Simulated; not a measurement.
## NbB2 (P6/mmm): cost and accuracy of phonon frequencies

Wanted: the same phonon run on NbB2 (P6/mmm) at several levels of theory.

Method: DFT PBEsol, scalar-relativistic, plane waves, PAW, in the first sound run; inputs show where later runs differ.

Most raw output is cut from this account.

The database entry behind the starting cell differs from later determinations by our own check (an axis about 1.2 % long against later determinations), so it need not match the best structure at ambient conditions.

## (1) Starting point

The structure is hexagonal, space group P6/mmm (No. 191). Conventional cell: a = 3.086 Å, b = 3.086 Å, c = 3.306 Å, α = 90.00°, β = 90.00°, γ = 120.00°. Nearest to Nb lie 12 B at 2.43 Å. B has 3 B at 1.78 Å and 6 Nb at 2.43 Å nearest. Farther neighbours are not listed.

Structure file:

```cif
data_structure
_symmetry_space_group_name_H-M 'P 1'
_symmetry_Int_Tables_number 1
_cell_length_a 3.0860
_cell_length_b 3.0860
_cell_length_c 3.3060
_cell_angle_alpha 90.000
_cell_angle_beta 90.000
_cell_angle_gamma 120.000
_cell_volume 27.27
loop_
_atom_site_label
_atom_site_type_symbol
_atom_site_fract_x
_atom_site_fract_y
_atom_site_fract_z
_atom_site_occupancy
Nb1 Nb 0.00000 0.00000 0.00000 1
B2 B 0.33333 0.66667 0.50000 1
B3 B 0.66667 0.33333 0.50000 1
```

## (2) Bringing the structure to rest

The cell and atoms are relaxed, since residual forces and stress would shift the frequencies.

input.yaml

```yaml
crystal:
  lattice:
    - [3.086, 0.0, 0.0]
    - [-1.543, 2.6725543961, 0.0]
    - [0.0, 0.0, 3.306]
  atoms:
    - { symbol: Nb, position: [0.0, 0.0, 0.0] }
    - { symbol: B, position: [0.3333333333, 0.6666666667, 0.5] }
    - { symbol: B, position: [0.6666666667, 0.3333333333, 0.5] }
kpoints:
  mp_grid: { grid: [15, 15, 12] }
hamiltonian:
  xc: pbesol
scf:
  occupations: { method: gaussian, width: 0.1 }
output:
  forces: true
  stress: true
  eigenvalues: true
  write_density: true
  write_potential: true
  elf: true
  volumetric_format: npy
relax:
  adjacent_minimum: "off"
  f_tol: 0.005
  max_steps: 80
  cell: { stress_tol: 0.05 }
```

Launch:

```bash
> dft run input.yaml --threads 4 --pin off --max-ram 16384MiB --backend cpu --events-out ev --progress --plain --runs-dir out
```

Wall time 4.5 s (4 threads of Arm Neoverse V2, shared host); peak memory 0.37 GiB; 16 s of CPU time.

Relaxation path:

```tsv
step	energy less that of the first step (eV)	largest force component (eV/Å)	pressure (GPa)	volume (Å³)
1	0.0000	0.0000	0.46	27.27
2	-0.0009	0.0000	0.34	27.27
3	-0.0009	0.0000	0.02	27.29
4*	-0.0010	0.0000	0.02	27.29
```

Relaxation steps marked * repeat the geometry before them on a plane-wave basis chosen anew for their cell, so energy and pressure can jump there.

Forces are held to the 24 operations that the run works with; a distortion that breaks them can't arise in this run.

```tsv
conventional cell, symmetrised	before	after	change
a (Å)	3.086	3.094	+0.3 %
b (Å)	3.086	3.094	+0.3 %
c (Å)	3.306	3.292	-0.4 %
volume (Å³/atom)	9.09	9.10	+0.1 %
```

The relaxed structure:

```xyz
3
Lattice="3.0943 0.0000 0.0000 -1.5472 2.6798 0.0000 0.0000 0.0000 3.2916" Properties=species:S:1:pos:R:3 pbc="T T T"
Nb    0.0000    0.0000    0.0000
B     0.0000    1.7865    1.6458
B     1.5472    0.8933    1.6458
```

Numbers from this step:

* pressure: 0.01603 GPa
* volume per atom: 9.098 Å³
* gap on the k-mesh: 0 eV

Electrostatic potential energy in the ab plane at fractional z = 0.500, with atoms of B within 0.2 Å of it. With pseudopotentials it is smooth inside the atoms' cores, unlike the true potential.

Ten even steps from '_' (-44 eV) to '@' (17 eV):
```
@@@@@@@@@@@@%%%%%%%%@@@@@@@@@@@@
@@@@@@@@%%##**++**##%%@@@@@@@@@@
@@@@@@%%**==::::--**%%@@@@@@@@@@
@@@@%%**--______--**%%@@@@@@@@@@
@@@@##==________==##@@@@@@@@@@@@
@@%%**::______::**%%@@@@%%%%%%@@
%%%%++::____::++%%%%%%##****##%%
%%%%**----==**%%%%%%**==----**%%
%%%%##****##%%%%%%++::____::++%%
@@@@%%%%%%@@@@%%**::______::**%%
@@@@@@@@@@@@@@##==________==##@@
@@@@@@@@@@@@%%**--______--**%%@@
@@@@@@@@@@@@%%**--::::==**%%@@@@
@@@@@@@@@@@@%%##**++**##%%@@@@@@
@@@@@@@@@@@@@@%%%%%%%%@@@@@@@@@@
@@@@@@@@@@@@@@%%%%%%@@@@@@@@@@@@
```
Columns run along a (3.1 Å; values clipped at the 3rd and 97th percentile), rows up along b (3.1 Å). Atoms in or near the plane, at fractional coordinates: B at (0.33, 0.67), B at (0.67, 0.33).

Valence density in the ab plane at fractional z = 0.500, with atoms of B within 0.2 Å of it. It is the smooth field of the valence electrons, not physical close to the nuclei.

Ten even steps from '0' (0.20 e/Å³) to '9' (0.81 e/Å³):
```
0012357997532100
0113579997531100
1235788887532111
2357864687532212
4578622687543333
6798424897655555
8998668998777777
8998889989988899
8777777899866899
6555556798424897
4333345786226875
2212235786468753
1111235788887532
0001135799975311
0001235799753210
0001246888642100
```
Columns run along a (3.1 Å), rows up along b (3.1 Å). Atoms in or near the plane, at fractional coordinates: B at (0.33, 0.67), B at (0.67, 0.33).

ELF in the ab plane at fractional z = 0.500, with atoms of B within 0.2 Å of it. It is the smooth field of the valence electrons, not physical close to the nuclei.

Ten even steps from '_' (0.00) to '@' (0.84):
```
::::--++**%%@@@@@@@@%%**++--::::
::--==**##############**==--::::
==++******==----==******++==----
++**##**--______--**##**++++==++
##%%##==________==##%%##********
@@@@##--______--##@@@@%%##**##%%
@@@@##--____--##@@@@@@##****##@@
@@@@##==--==##@@@@@@##==--==##@@
@@@@##****##@@@@@@##--____--##@@
@@%%##**##%%@@@@##--______--##@@
##********##%%##==________==##%%
++++==++++**##**--______--**##**
==----==++******==----==******++
::::::--==**##############**==--
::::::--++**%%@@@@@@@@%%**++--::
::::::==++##@@@@@@@@@@##++==::::
```
Columns run along a (3.1 Å), rows up along b (3.1 Å). Atoms in or near the plane, at fractional coordinates: B at (0.33, 0.67), B at (0.67, 0.33).

In this step the volume went from 9.09 to 9.10 Å³/atom.

## (3) Relaxing to small forces for the phonons

Phonons need a cell at rest on their own settings, so the relaxation is repeated with tight tolerances on forces and stress, using the mesh and the filling of the phonon run that follows.

input.yaml

```yaml
crystal:
  lattice:
    - [3.0943402906, 0.0, 0.0]
    - [-1.5471701453, 2.6797772996, 0.0]
    - [0.0, 0.0, 3.2915957273]
  atoms:
    - { symbol: Nb, position: [0.0, 0.0, 0.0] }
    - { symbol: B, position: [0.3333333333, 0.6666666667, 0.5] }
    - { symbol: B, position: [0.6666666667, 0.3333333333, 0.5] }
kpoints:
  mp_grid: { grid: [15, 15, 12] }
hamiltonian:
  xc: pbesol
scf:
  occupations: { method: methfessel_paxton, width: 0.2 }
output:
  forces: true
  stress: true
  eigenvalues: true
relax:
  adjacent_minimum: "off"
  f_tol: 0.001
  max_steps: 60
  cell: { stress_tol: 0.01 }
```

The job ended after 3.8 s (4 threads; peak memory 0.37 GiB).

Little changed from the start: no atom moved by 0.005 Å and no cell edge by 0.1 %.

Numbers from this step:

```
pressure : 8.21e-4 GPa
```

The forces vanish by symmetry and the pressure is 0.001 GPa, within the tolerances set. The cell now holds 9.10 Å³/atom.

## (4) Phonons at this level, cutoff 420 eV, level PBEsol, PAW

Phonons at the base level, against which the other rungs are read.

input.yaml, the sections that differ from step 3:

```yaml
crystal:
  lattice:
    - [3.0950050874, 0.0, 0.0]
    - [-1.5475025437, 2.6803530306, 0.0]
    - [0.0, 0.0, 3.2900401785]
  atoms:
    - { symbol: Nb, position: [0.0, 0.0, 0.0] }
    - { symbol: B, position: [0.3333333333, 0.6666666667, 0.5] }
    - { symbol: B, position: [0.6666666667, 0.3333333333, 0.5] }
output:
  eigenvalues: true
phonons:
  method: dfpt
# kpoints, hamiltonian, scf: as in step 3
# relax: removed
```

Run time: 16 s. Hardware: 4 threads; peak memory 0.79 GiB.

Numbers from this step:

```
sum-rule residual before enforcement                    : 3.11e-5 eV/Å²
point group                                             : 6/mmm
highest optical mode at the zone centre (no LO-TO term) : 805.4 cm⁻¹
lowest optical zone-centre mode                         : 426.4 cm⁻¹
```

Patterns of degenerate modes are one choice out of their space. The modes at Γ (shares of kinetic energy by element, %):

```tsv
mode	frequency (cm⁻¹)	symmetry	Nb %	B %
1	0.0	acoustic	81	19
2	0.0	acoustic	81	19
3	0.0	acoustic	81	19
4	426.4	E1u	19	81
5	426.4	E1u	19	81
6	487.2	A2u	19	81
7	550.9	B1g	0	100
8	805.4	E2g	0	100
9	805.4	E2g	0	100
```

Displacements in mode 4 (426.4 cm⁻¹), the largest set to 1:
```
Nb1 -0.23  0.00  0.00
B2   1.00  0.00  0.00
B3   1.00  0.00  0.00
```

Displacements in mode 9 (805.4 cm⁻¹), the largest set to 1:
```
Nb1  0.00  0.00  0.00
B2   1.00  0.00  0.00
B3  -1.00  0.00  0.00
```

Acoustic zeros apart, the lowest mode solved is real, 426 cm⁻¹.

## (5) Relaxation at the next level, cutoff 420 eV, level LDA, PAW

LDA is the simplest rung. It overbinds, so a smaller cell is to be expected. The cell is relaxed at this level first, starting from the base cell; the level goes from PBEsol, PAW to LDA, PAW.

This step: DFT LDA, scalar-relativistic, plane waves, PAW.

input.yaml, the sections that differ from step 4:

```yaml
hamiltonian:
  xc: lda
output:
  forces: true
  stress: true
  eigenvalues: true
  write_density: true
  write_potential: true
  elf: true
  volumetric_format: npy
relax:
  adjacent_minimum: "off"
  f_tol: 0.001
  max_steps: 60
  cell: { stress_tol: 0.01 }
# crystal, kpoints, scf: as in step 4
# phonons: removed
```

Elapsed: 7 s, on 4 threads; peak memory 0.38 GiB.

The steps of the relaxation:

```tsv
step	energy less that of the first step (eV)	largest force component (eV/Å)	pressure (GPa)	volume (Å³)
1	0.0000	0.0000	-5.48	27.29
2	-0.0087	0.0000	0.77	26.74
3	-0.0092	0.0000	-0.02	26.81
4	-0.0092	0.0000	0.00	26.81
5*	-0.0086	0.0000	-0.03	26.81
6	-0.0086	0.0000	0.00	26.81
7*	-0.0086	0.0000	0.00	26.81
```

Relaxation steps marked * repeat the geometry before them on a plane-wave basis chosen anew for their cell, so energy and pressure can jump there.

The run keeps the 24 symmetry operations that it works with, so distortions that break them were not tested.

```tsv
conventional cell, symmetrised	before	after	change
a (Å)	3.095	3.074	-0.7 %
b (Å)	3.095	3.074	-0.7 %
c (Å)	3.290	3.276	-0.4 %
volume (Å³/atom)	9.10	8.94	-1.8 %
```

Final coordinates:

```cif
data_structure
_symmetry_space_group_name_H-M 'P 1'
_symmetry_Int_Tables_number 1
_cell_length_a 3.0738
_cell_length_b 3.0738
_cell_length_c 3.2764
_cell_angle_alpha 90.000
_cell_angle_beta 90.000
_cell_angle_gamma 120.000
_cell_volume 26.81
loop_
_atom_site_label
_atom_site_type_symbol
_atom_site_fract_x
_atom_site_fract_y
_atom_site_fract_z
_atom_site_occupancy
Nb1 Nb 0.00000 0.00000 0.00000 1
B2 B 0.33333 0.66667 0.50000 1
B3 B 0.66667 0.33333 0.50000 1
```

This step gave:

- pressure: -2.32e-4 GPa
- volume per atom: 8.936 Å³

ELF in the ab plane at fractional z = 0.500, with atoms of B within 0.2 Å of it. It is the smooth field of the valence electrons, not physical close to the nuclei.

Values, 16 rows by 16 columns:
```
0.19 0.23 0.31 0.43 0.57 0.69 0.76 0.80 0.80 0.76 0.69 0.57 0.43 0.31 0.23 0.19
0.25 0.31 0.41 0.52 0.60 0.63 0.63 0.63 0.63 0.63 0.60 0.52 0.41 0.31 0.25 0.23
0.35 0.43 0.52 0.56 0.50 0.37 0.28 0.28 0.38 0.50 0.55 0.52 0.43 0.35 0.31 0.31
0.50 0.57 0.60 0.50 0.26 0.07 0.02 0.07 0.26 0.50 0.60 0.57 0.50 0.43 0.41 0.43
0.65 0.69 0.63 0.37 0.07 0.00 0.01 0.07 0.37 0.63 0.68 0.65 0.57 0.52 0.52 0.57
0.76 0.76 0.63 0.28 0.02 0.01 0.02 0.28 0.63 0.76 0.76 0.68 0.60 0.55 0.60 0.69
0.82 0.80 0.63 0.28 0.07 0.07 0.28 0.63 0.80 0.82 0.76 0.63 0.50 0.50 0.63 0.76
0.84 0.80 0.63 0.38 0.26 0.37 0.63 0.80 0.84 0.80 0.63 0.37 0.26 0.38 0.63 0.80
0.82 0.76 0.63 0.50 0.50 0.63 0.76 0.82 0.80 0.63 0.28 0.07 0.07 0.28 0.63 0.80
0.76 0.69 0.60 0.55 0.60 0.68 0.76 0.76 0.63 0.28 0.02 0.01 0.02 0.28 0.63 0.76
0.65 0.57 0.52 0.52 0.57 0.65 0.68 0.63 0.37 0.07 0.01 0.00 0.07 0.37 0.63 0.69
0.50 0.43 0.41 0.43 0.50 0.57 0.60 0.50 0.26 0.07 0.02 0.07 0.26 0.50 0.60 0.57
0.35 0.31 0.31 0.35 0.43 0.52 0.55 0.50 0.38 0.28 0.28 0.37 0.50 0.56 0.52 0.43
0.25 0.23 0.25 0.31 0.41 0.52 0.60 0.63 0.63 0.63 0.63 0.63 0.60 0.52 0.41 0.31
0.19 0.19 0.23 0.31 0.43 0.57 0.69 0.76 0.80 0.80 0.76 0.69 0.57 0.43 0.31 0.23
0.18 0.19 0.25 0.35 0.50 0.65 0.76 0.82 0.84 0.82 0.76 0.65 0.50 0.35 0.25 0.19
```
Columns run along a (3.1 Å), rows up along b (3.1 Å). Atoms in or near the plane, at fractional coordinates: B at (0.33, 0.67), B at (0.67, 0.33).

Electrostatic potential energy in the ab plane at fractional z = 0.500, with atoms of B within 0.2 Å of it. With pseudopotentials it is smooth inside the atoms' cores, unlike the true potential.

Ten even steps from '0' (-45 eV) to '9' (18 eV):
```
9999998888999999
9999976567999999
9998632236899999
9996300036999999
9973000037999999
9862000268999899
8852002588876678
8863336888633368
8876678885200258
9998999862000268
9999999730000379
9999999630003699
9999998632236899
9999999765679999
9999999888899999
9999999888999999
```
Columns run along a (3.1 Å; values clipped at the 3rd and 97th percentile), rows up along b (3.1 Å). Atoms in or near the plane, at fractional coordinates: B at (0.33, 0.67), B at (0.67, 0.33).

Valence density in the ab plane at fractional z = 0.500, with atoms of B within 0.2 Å of it. It is the smooth field of the valence electrons, not physical close to the nuclei.

Ten even steps from '_' (0.21 e/Å³) to '@' (0.83 e/Å³):
```
____..::--++##@@@@##++--::..____
__....--++##@@@@@@##++--....____
..::--++##%%%%%%%%##++--::......
::--++##%%**==**%%##++--::::..::
==++##%%**::::**%%##++==--------
**##@@%%==::==%%@@##**++++++++++
%%@@@@%%****%%@@@@%%############
%%@@@@%%%%%%@@@@%%@@@@%%%%%%@@@@
%%############%%@@@@%%****%%@@@@
**++++++++++**##@@%%==::==%%@@##
==--------==++##%%**::::**%%##++
::::..::::--++##%%**==**%%##++--
........::--++##%%%%%%%%##++--::
______....--++##@@@@@@##++--....
______..::--++##@@@@##++--::..__
______..::==**%%%%%%**==::..____
```
Columns run along a (3.1 Å), rows up along b (3.1 Å). Atoms in or near the plane, at fractional coordinates: B at (0.33, 0.67), B at (0.67, 0.33).

The volume is 8.94 Å³/atom, -1.8 % against the base level.

## (6) Phonons at this level, cutoff 420 eV, level LDA, PAW

Phonons at this level's own cell.

input.yaml, the sections that differ from step 5:

```yaml
crystal:
  lattice:
    - [3.0738194417, 0.0, 0.0]
    - [-1.5369097209, 2.6620057232, 0.0]
    - [0.0, 0.0, 3.2763691464]
  atoms:
    - { symbol: Nb, position: [0.0, 0.0, 0.0] }
    - { symbol: B, position: [0.3333333333, 0.6666666667, 0.5] }
    - { symbol: B, position: [0.6666666667, 0.3333333333, 0.5] }
output:
  eigenvalues: true
phonons:
  method: dfpt
# kpoints, hamiltonian, scf: as in step 5
# relax: removed
```

It took 16 s on 4 threads; peak memory 0.78 GiB; 59 s of CPU time.

Patterns of degenerate modes are one choice out of their space. Modes at Γ, with each element's share of the kinetic energy:

```tsv
mode	frequency (cm⁻¹)	symmetry	Nb %	B %
1	0.0	acoustic	81	19
2	0.0	acoustic	81	19
3	0.0	acoustic	81	19
4	432.1	E1u	19	81
5	432.1	E1u	19	81
6	495.2	A2u	19	81
7	562.3	B1g	0	100
8	814.4	E2g	0	100
9	814.4	E2g	0	100
```

The highest optical mode at the zone centre (no LO-TO term) is 814.4 cm⁻¹, +9.0 cm⁻¹ against the base run, at a volume -1.8 % from the base. Acoustic zeros apart, the lowest mode solved is real, 432 cm⁻¹.

## (7) Relaxation at the next level, cutoff 500 eV, level r2SCAN, PAW

The meta-GGA r2SCAN uses the kinetic energy density and often gives cells nearer experiment than a GGA. The cell is relaxed at this level first, starting from the base cell; the level goes from PBEsol, PAW to r2SCAN, PAW, with a cutoff of 500 eV.

This step: DFT r2SCAN, scalar-relativistic, plane waves, PAW.

input.yaml

```yaml
crystal:
  lattice:
    - [3.0950050874, 0.0, 0.0]
    - [-1.5475025437, 2.6803530306, 0.0]
    - [0.0, 0.0, 3.2900401785]
  atoms:
    - { symbol: Nb, position: [0.0, 0.0, 0.0] }
    - { symbol: B, position: [0.3333333333, 0.6666666667, 0.5] }
    - { symbol: B, position: [0.6666666667, 0.3333333333, 0.5] }
kpoints:
  mp_grid: { grid: [15, 15, 12] }
hamiltonian:
  xc: r2scan
scf:
  occupations: { method: methfessel_paxton, width: 0.2 }
output:
  forces: true
  stress: true
  eigenvalues: true
relax:
  adjacent_minimum: "off"
  f_tol: 0.001
  max_steps: 60
  cell: { stress_tol: 0.01 }
```

It took 9.6 s on 4 threads; peak memory 0.45 GiB.

The steps of the relaxation:

```tsv
step	energy less that of the first step (eV)	largest force component (eV/Å)	pressure (GPa)	volume (Å³)
1	0.0000	0.0000	4.30	27.29
2	-0.0055	0.0000	-1.00	27.80
3	-0.0061	0.0000	-0.02	27.70
4	-0.0061	0.0000	0.00	27.69
5*	-0.0063	0.0000	0.01	27.69
```

Relaxation steps marked * repeat the geometry before them on a plane-wave basis chosen anew for their cell, so energy and pressure can jump there.

Forces are held to the 24 operations that the run works with; a distortion that breaks them can't arise in this run.

```tsv
conventional cell, symmetrised	before	after	change
a (Å)	3.095	3.101	+0.2 %
b (Å)	3.095	3.101	+0.2 %
c (Å)	3.290	3.324	+1.0 %
volume (Å³/atom)	9.10	9.23	+1.5 %
```

Final coordinates:

```xyz
3
Lattice="3.1015 0.0000 0.0000 -1.5507 2.6860 0.0000 0.0000 0.0000 3.3245" Properties=species:S:1:pos:R:3 pbc="T T T"
Nb    0.0000    0.0000    0.0000
B     0.0000    1.7906    1.6622
B     1.5507    0.8953    1.6622
```

Numbers from this step:

```yaml
pressure: 0.005845 GPa
volume_per_atom: 9.231 Å³
```

The volume is 9.23 Å³/atom, +1.5 % against the base level.

## (8) Phonons at this level, cutoff 500 eV, level r2SCAN, PAW

input.yaml, the sections that differ from step 7:

```yaml
crystal:
  lattice:
    - [3.1014772802, 0.0, 0.0]
    - [-1.5507386401, 2.6859581139, 0.0]
    - [0.0, 0.0, 3.3244553319]
  atoms:
    - { symbol: Nb, position: [0.0, 0.0, 0.0] }
    - { symbol: B, position: [0.3333333333, 0.6666666667, 0.5] }
    - { symbol: B, position: [0.6666666667, 0.3333333333, 0.5] }
output:
  eigenvalues: true
phonons:
  method: dfpt
# kpoints, hamiltonian, scf: as in step 7
# relax: removed
```

Wall time 98 s (4 threads); peak memory 1.5 GiB; 6.3 min of CPU time.

Patterns of degenerate modes are one choice out of their space. The modes at Γ (shares of kinetic energy by element, %):

```tsv
mode	frequency (cm⁻¹)	symmetry	Nb %	B %
1	0.0	acoustic	81	19
2	0.0	acoustic	81	19
3	0.0	acoustic	81	19
4	418.6	E1u	19	81
5	418.6	E1u	19	81
6	478.7	A2u	19	81
7	548.1	B1g	0	100
8	798.5	E2g	0	100
9	798.5	E2g	0	100
```

The highest optical mode at the zone centre (no LO-TO term) is 798.5 cm⁻¹, -6.9 cm⁻¹ against the base run, at a volume +1.5 % from the base. Acoustic zeros apart, the lowest mode solved is real, 419 cm⁻¹.

## (9) Comparing the runs

Times are for 4 threads of Arm Neoverse V2, shared host. Results by setting:

```tsv
no.	level	highest optical mode at the zone centre (no LO-TO term) (cm⁻¹)	volume per atom (Å³)	lowest optical zone-centre mode (cm⁻¹)	time	memory (GiB)
1	PBEsol, PAW	805.4	9.098	426.4	16 s	0.79
2	LDA, PAW	814.4	8.936	432.1	16 s	0.78
3	r2SCAN, PAW	798.5	9.231	418.6	98 s	1.5
```

## (10) The ladder

All rungs together, with their cost.

Cost is the CPU time of the rung's last relaxation and its phonon run. Ladder, by row:

```tsv
level	volume (Å³/atom)	gap on mesh (eV)	highest optical mode at Γ (cm⁻¹)	lowest solved mode, acoustic zeros apart (cm⁻¹)	highest frequency (cm⁻¹)	zero-point energy (eV/cell)	mean ε∞	core-minutes
PBEsol, PAW	9.098	0	805.4	426.4	–	–	–	1.2
LDA, PAW	8.936	0	814.4	432.1	–	–	–	1.4
r2SCAN, PAW	9.231	0	798.5	418.6	–	–	–	6.9
```

## (11) Results

```json
{
 "highest optical mode at the zone centre (no LO-TO term), PBEsol, PAW": "805 cm⁻¹",
 "highest optical mode at the zone centre (no LO-TO term), LDA, PAW": "814 cm⁻¹",
 "highest optical mode at the zone centre (no LO-TO term), r2SCAN, PAW": "799 cm⁻¹"
}
```

**Reading.** By the CPU time of the phonon run, the cheapest rung within 2 % of the dearest one (r2SCAN, PAW, 799 cm⁻¹) in this frequency is PBEsol, PAW (805 cm⁻¹). Cost alone does not say which rung is right; that takes a measurement or a higher method. Across the rungs the highest optical mode at the zone centre (no LO-TO term) spans 799 cm⁻¹ (r2SCAN, PAW) to 814 cm⁻¹ (LDA, PAW), a spread of 2.0 % of the base value, while the cell spans 8.94 (LDA, PAW) to 9.23 Å³/atom (r2SCAN, PAW). Rung by rung, a larger cell goes with a softer mode, which suggests that volume drives much of the spread. The phonon runs cost from 59 s (PBEsol, PAW) to 6.3 min (r2SCAN, PAW) of CPU time. The lowest optical mode at Γ spans 419 cm⁻¹ (r2SCAN, PAW) to 432 cm⁻¹ (LDA, PAW). With no gap, or one that is small against the smearing, the frequencies hang on the k mesh and the smearing, most of all near Kohn anomalies. The phonon runs are without spin polarisation, although the cell has an odd electron count. These are harmonic frequencies at zero temperature: anharmonic shifts, linewidths and thermal expansion are left out.

[Logs are printed without paths, hosts, clocks, repeated set-up lines and the standing remarks that a program may print on its own settings, such as how far it seeks lower states.]

[Hosts, paths, dates, database ids (printed as entryN), source tags and the programs' standing remarks are cut or masked in the printed files.]
